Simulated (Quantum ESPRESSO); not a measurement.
# BP (F-43m): modes at Γ and the response to a field

Which modes does BP (F-43m) have at the zone centre?

Main program and level: Quantum ESPRESSO 7.5; DFT LDA, scalar-relativistic, plane waves, PseudoDojo norm-conserving pseudopotentials.

Experimental background.

“Thermal expansion coefficients of high thermal conducting BAs and BP materials” (2019, arxiv:1906.04101) reports for BP, zinc blende, by single-crystal XRD (Mo K-alpha) (metal-flux-grown single crystal, 100 K): lattice constant a (cubic a at 100 K) 4.5383 ± 0.0008 Å.

“Boron phosphide under pressure: in situ study by Raman scattering and X-ray diffraction” (2015, arxiv:1505.05714) reports for BP, zinc blende, by Raman scattering, 514.5 nm, backscattering (synthetic BP; powder or crystal not specified, 300 K): Raman mode (TO at Gamma (T2), ambient spectrum) 794 cm⁻¹ [very weak band; the pressure fit in the same paper quotes about 797 cm-1].

This is a report of a sequence of runs, with most program output left out.

**1. The structure**

It takes space group F-43m (No. 216, cubic). Conventional cell: a = 4.538 Å, b = 4.538 Å, c = 4.538 Å, α = 90.00°, β = 90.00°, γ = 90.00°. Nearest to B lie 4 P at 1.97 Å. P has 4 B at 1.97 Å nearest. Farther neighbours are not listed.

**2. A first look**

A cheap run with smearing and empty bands tells whether the crystal has a gap, which decides between fixed occupations and smearing later on.

Contents of probe.in:

```
&CONTROL
  calculation = 'scf'
  prefix      = 'x'
  outdir      = './tmp'
  pseudo_dir  = './pseudo'
  tprnfor     = .true.
  tstress     = .true.
  verbosity   = 'high'
/
&SYSTEM
  ibrav       = 0
  nat         = 2
  ntyp        = 2
  ecutwfc     = 84.0
  occupations = 'smearing'
  smearing    = 'gaussian'
  degauss     = 0.01
/
&ELECTRONS
  conv_thr         = 1.0d-07
  mixing_beta      = 0.7
  electron_maxstep = 100
/
ATOMIC_SPECIES
 B      10.8100  B.upf
 P      30.9738  P.upf
CELL_PARAMETERS angstrom
    -2.269000000    0.000000000    2.269000000
     0.000000000    2.269000000    2.269000000
    -2.269000000    2.269000000    0.000000000
ATOMIC_POSITIONS crystal
 B      0.000000000   0.000000000   0.000000000
 P      0.250000000   0.250000000   0.250000000
K_POINTS automatic
 6 6 6 0 0 0
```

Run with:

```sh
> OMP_NUM_THREADS=1 mpirun -n 4 pw.x -nk 4 -in probe.in > probe.out
```

It took 2 s on 4 MPI ranks of AMD EPYC 7B13 (Zen 3), shared host.

Read from the output:

```yaml
volume_per_atom: 11.68 Å³
pressure: -5.431 GPa
gap_on_the_k_mesh: 1.315 eV
```

A gap of 1.3 eV opens on this mesh, so the crystal is taken as an insulator; the start stands at -5.4 GPa.

**3. Relaxation**

The relaxation runs at a cutoff a fifth above that of the response, since stress converges more slowly with the basis than frequencies do. Forces and stress are brought to rest with tight thresholds.

Contents of relax.in:

```
&CONTROL
  calculation   = 'vc-relax'
  prefix        = 'x'
  outdir        = './tmp'
  pseudo_dir    = './pseudo'
  tprnfor       = .true.
  tstress       = .true.
  forc_conv_thr = 2.0d-05
  etot_conv_thr = 1.0d-07
  nstep         = 40
/
&SYSTEM
  ibrav       = 0
  nat         = 2
  ntyp        = 2
  ecutwfc     = 101
  occupations = 'fixed'
  nbnd        = 6
/
&ELECTRONS
  conv_thr         = 1.0d-11
  mixing_beta      = 0.7
  electron_maxstep = 100
/
&IONS
/
&CELL
  press_conv_thr = 0.2
/
ATOMIC_SPECIES
 B      10.8100  B.upf
 P      30.9738  P.upf
CELL_PARAMETERS angstrom
    -2.269000000    0.000000000    2.269000000
     0.000000000    2.269000000    2.269000000
    -2.269000000    2.269000000    0.000000000
ATOMIC_POSITIONS crystal
 B      0.000000000   0.000000000   0.000000000
 P      0.250000000   0.250000000   0.250000000
K_POINTS automatic
 10 10 10 0 0 0
```

Run with:

```sh
> OMP_NUM_THREADS=1 mpirun -n 4 pw.x -nk 4 -in relax.in > relax.out
```

It took 15 s on 4 MPI ranks.

The steps of the relaxation:

```tsv
step	energy less that of the first step (eV)	largest force (eV/Å)	pressure (GPa)	volume (Å³)
1	0.0000	0.0000	-5.55	23.36
2	-0.0135	0.0000	-0.93	22.71
3	-0.0138	0.0000	0.04	22.58
4	-0.0138	0.0000	0.00	22.59
5	-0.0138	0.0000	0.00	22.59
```

```tsv
conventional cell, symmetrised	before	after	change
a (Å)	4.538	4.487	-1.1 %
b (Å)	4.538	4.487	-1.1 %
c (Å)	4.538	4.487	-1.1 %
volume (Å³/atom)	11.68	11.29	-3.3 %
```

Final coordinates:

```cif
data_structure
_symmetry_space_group_name_H-M 'P 1'
_symmetry_Int_Tables_number 1
_cell_length_a 3.1729
_cell_length_b 3.1729
_cell_length_c 3.1729
_cell_angle_alpha 60.000
_cell_angle_beta 60.000
_cell_angle_gamma 60.000
_cell_volume 22.59
loop_
_atom_site_label
_atom_site_type_symbol
_atom_site_fract_x
_atom_site_fract_y
_atom_site_fract_z
_atom_site_occupancy
B1 B 0.00000 0.00000 0.00000 1
P2 P 0.25000 0.25000 0.25000 1
```

The last row of the table of steps is pw.x's closing run on a basis chosen anew for the final cell, so its energy can jump.

Numbers from this step:

| Quantity | Value |
| --- | --- |
| volume per atom | 11.29 Å³ |
| pressure | -0.001 GPa |
| gap on the k-mesh | 1.163 eV |

The volume changes by -3.3 % from the cell with which this run began.

**4. Self-consistent run for the response**

Perturbation theory inherits every error of the wavefunctions, so the threshold is set near the limit of the arithmetic. With a gap, occupations are fixed, which also allows the response to an electric field.

Contents of scf.in:

```
&CONTROL
  calculation = 'scf'
  prefix      = 'x'
  outdir      = './tmp'
  pseudo_dir  = './pseudo'
  tprnfor     = .true.
  tstress     = .true.
/
&SYSTEM
  ibrav       = 0
  nat         = 2
  ntyp        = 2
  ecutwfc     = 84.0
  occupations = 'fixed'
  nbnd        = 6
/
&ELECTRONS
  conv_thr         = 1.0d-12
  mixing_beta      = 0.7
  electron_maxstep = 100
/
ATOMIC_SPECIES
 B      10.8100  B.upf
 P      30.9738  P.upf
CELL_PARAMETERS angstrom
    -2.243553683    0.000000000    2.243553683
     0.000000000    2.243553683    2.243553683
    -2.243553683    2.243553683    0.000000000
ATOMIC_POSITIONS crystal
 B      0.000000000   0.000000000   0.000000000
 P      0.250000000   0.250000000   0.250000000
K_POINTS automatic
 12 12 12 0 0 0
```

Run with:

```sh
> OMP_NUM_THREADS=1 mpirun -n 4 pw.x -nk 4 -in scf.in > scf.out
```

It took 4.6 s on 4 MPI ranks; 18 s of CPU time.

Read from the output:

```yaml
pressure: -0.01 GPa
gap_on_the_k_mesh: 1.157 eV
```

The cell stands at -0.01 GPa, close enough for phonons.

**5. Zone-centre response**

At q = 0 one unit cell holds all displacements; symmetry groups them into irreducible representations that are solved one by one. The response to a field gives ε∞ and the Born charges, which polar modes need.

Contents of ph.in:

```
phonons
&INPUTPH
  prefix = 'x'
  outdir = './tmp'
  fildyn = 'g.dyn'
  tr2_ph = 1.0d-18
  epsil  = .true.
/
0.000000000000 0.000000000000 0.000000000000
```

Run with:

```sh
> OMP_NUM_THREADS=1 mpirun -n 4 ph.x -nk 4 -in ph.in > ph.out
```

The job ended after 39 s (4 MPI ranks).

Numbers from this step:

* miss of the charge sum rule: 0.003640 e
* largest acoustic frequency at the zone centre before the sum rule: -0.53 cm⁻¹
* highest optical zone-centre mode (no LO-TO term): 821.2 cm⁻¹
* lowest optical zone-centre mode: 821.2 cm⁻¹
* mean high-frequency dielectric constant: 9.159
* largest Born charge in size (third of the trace): 0.6452 e

Born charge (rows field, columns displacement), before the sum rule (e), principal values of the symmetric part by kind of site:

```tsv
atom	atoms with these values	low	middle	high	mean
B1	1	-0.6452	-0.6452	-0.6452	-0.6452
P2	1	0.6415	0.6415	0.6415	0.6415
```

In full for B1:

```
-0.6452  0.0000  0.0000
 0.0000 -0.6452  0.0000
 0.0000  0.0000 -0.6452
```

High-frequency dielectric tensor:

```
9.16 0.00 0.00
0.00 9.16 0.00
0.00 0.00 9.16
```

The acoustic modes at Γ come out as far as 0.5 cm⁻¹ from zero, where they should vanish, a small numerical error; the Born charges miss their sum rule by 0.0036 e, which is good.

**6. Zone-centre analysis**

A rigid shift of the crystal must cost nothing, but grids and finite bases break this; the acoustic sum rule is imposed before the matrix is diagonalised again. With Born charges the intensities follow, and the static dielectric tensor.

Contents of dynmat.in:

```
&INPUT
  fildyn = 'g.dyn'
  asr    = 'simple'
  fileig = 'dynmat.eig'
  lperm  = .true.
/
```

Run with:

```sh
> dynmat.x -in dynmat.in > dynmat.out
```

It took 0.6 s on 1 thread.

Read from the output:

- mean static dielectric constant: 9.326

Unit eigenvectors of the mass-weighted matrix after the sum rule; no LO-TO term. The modes at Γ (shares of kinetic energy by element, %):

```tsv
mode	frequency (cm⁻¹)	symmetry	B %	P %
1	0.0	acoustic	26	74
2	0.0	acoustic	26	74
3	0.0	acoustic	26	74
4	821.2	T2	74	26
5	821.2	T2	74	26
6	821.2	T2	74	26
```

Displacements in mode 5 (821.2 cm⁻¹), the largest set to 1:
```
B1   0.00  0.00  1.00
P2   0.00  0.00 -0.35
```

Degenerate modes summed, no LO-TO term. Infrared lines, with heights relative to the strongest:

```tsv
position (cm⁻¹)	lines merged	label	IR intensity, relative
821	3	T2	100
```

Static dielectric tensor (ions relaxed, fixed cell):

```
9.33 0.00 0.00
0.00 9.33 0.00
0.00 0.00 9.33
```

The rule moves no optical mode by more than 0.1 cm⁻¹.

**7. Modes along a direction of q (1 0 0)**

A longitudinal polar mode sets up a macroscopic field that stiffens it; the term hangs on the direction from which q goes to zero.

Contents of dynmat.in:

```
&INPUT
  fildyn = 'g.dyn'
  asr    = 'simple'
  fileig = 'dynmat.eig'
  q(1)   = 1.0
  q(2)   = 0.0
  q(3)   = 0.0
/
```

Run with:

```sh
> dynmat.x -in dynmat.in > dynmat.out
```

Wall time 0.57 s (1 thread).

Read from the output:

- highest mode moved by the LO-TO term: 828.6 cm⁻¹

Zone-centre frequencies as printed; negative means imaginary. Modes:

```tsv
mode	frequency (cm⁻¹)
1	0
2	0
3	0
4	821.2
5	821.2
6	828.6
```

The field moves one mode, from 821 to 829 cm⁻¹; the others stay.

**8. Summary of results**

```yaml
space_group_after_relaxation: F-43m
volume_per_atom: 11.3 Å³
gap_on_the_k_mesh: 1.16 eV
highest_optical_zone_centre_mode_no_lo_to_term: 821.2 cm⁻¹
highest_mode_moved_by_the_lo_to_term: 828.6 cm⁻¹
mean_high_frequency_dielectric_constant: 9.16
largest_born_charge_in_size_third_of_the_trace: 0.645 e
mean_static_dielectric_constant: 9.33
imaginary_optical_modes_at_the_zone_centre_no_q_mesh_in_this_session: none
```

At the LDA level the optical modes of BP (F-43m) at the zone centre (no LO-TO term) lie at 821 cm⁻¹. Along the directions run, the highest mode that the macroscopic field moves lies at 829 cm⁻¹. Lattice motion raises the mean dielectric constant from 9.159 to 9.326. The Lyddane-Sachs-Teller relation holds: (ωLO/ωTO)² is 1.02 and ε₀/ε∞ is 1.02. These are harmonic frequencies at zero temperature: anharmonic shifts and linewidths and thermal expansion are left out.

Calculation against experiment:

| quantity | measured | LDA PseudoDojo norm-conserving, Quantum ESPRESSO |
| --- | --- | --- |
| lattice constant a (Å) | 4.5383 | 4.487 (-1.1 %) |
| Raman mode, TO at Gamma (T2), ambient … (cm⁻¹) | 794 | 821 (+3.4 %) |

Measured values from arxiv:1906.04101 (2019) and arxiv:1505.05714 (2015).

**Verdict.** The lattice constant a is off by -1.1 %: fair agreement. The Raman mode is off by +3.4 %: fair agreement. The grades are ours: good and fair within 0.7 and 1.5 % for the lattice constant a and 3 and 7 % for the Raman mode. Zero-point motion and thermal expansion (measured at up to 300 K) are not in the computed lattice constants and Raman mode.

[Host names and launcher messages were left out of these logs when they were recorded.]

[Logs are printed without paths, hosts, clocks, repeated set-up lines and the standing remarks that a program may print on its own settings, such as how far it seeks lower states.]

[Hosts, paths, dates, database ids (printed as entryN), source tags and the programs' standing remarks are cut or masked in the printed files.]
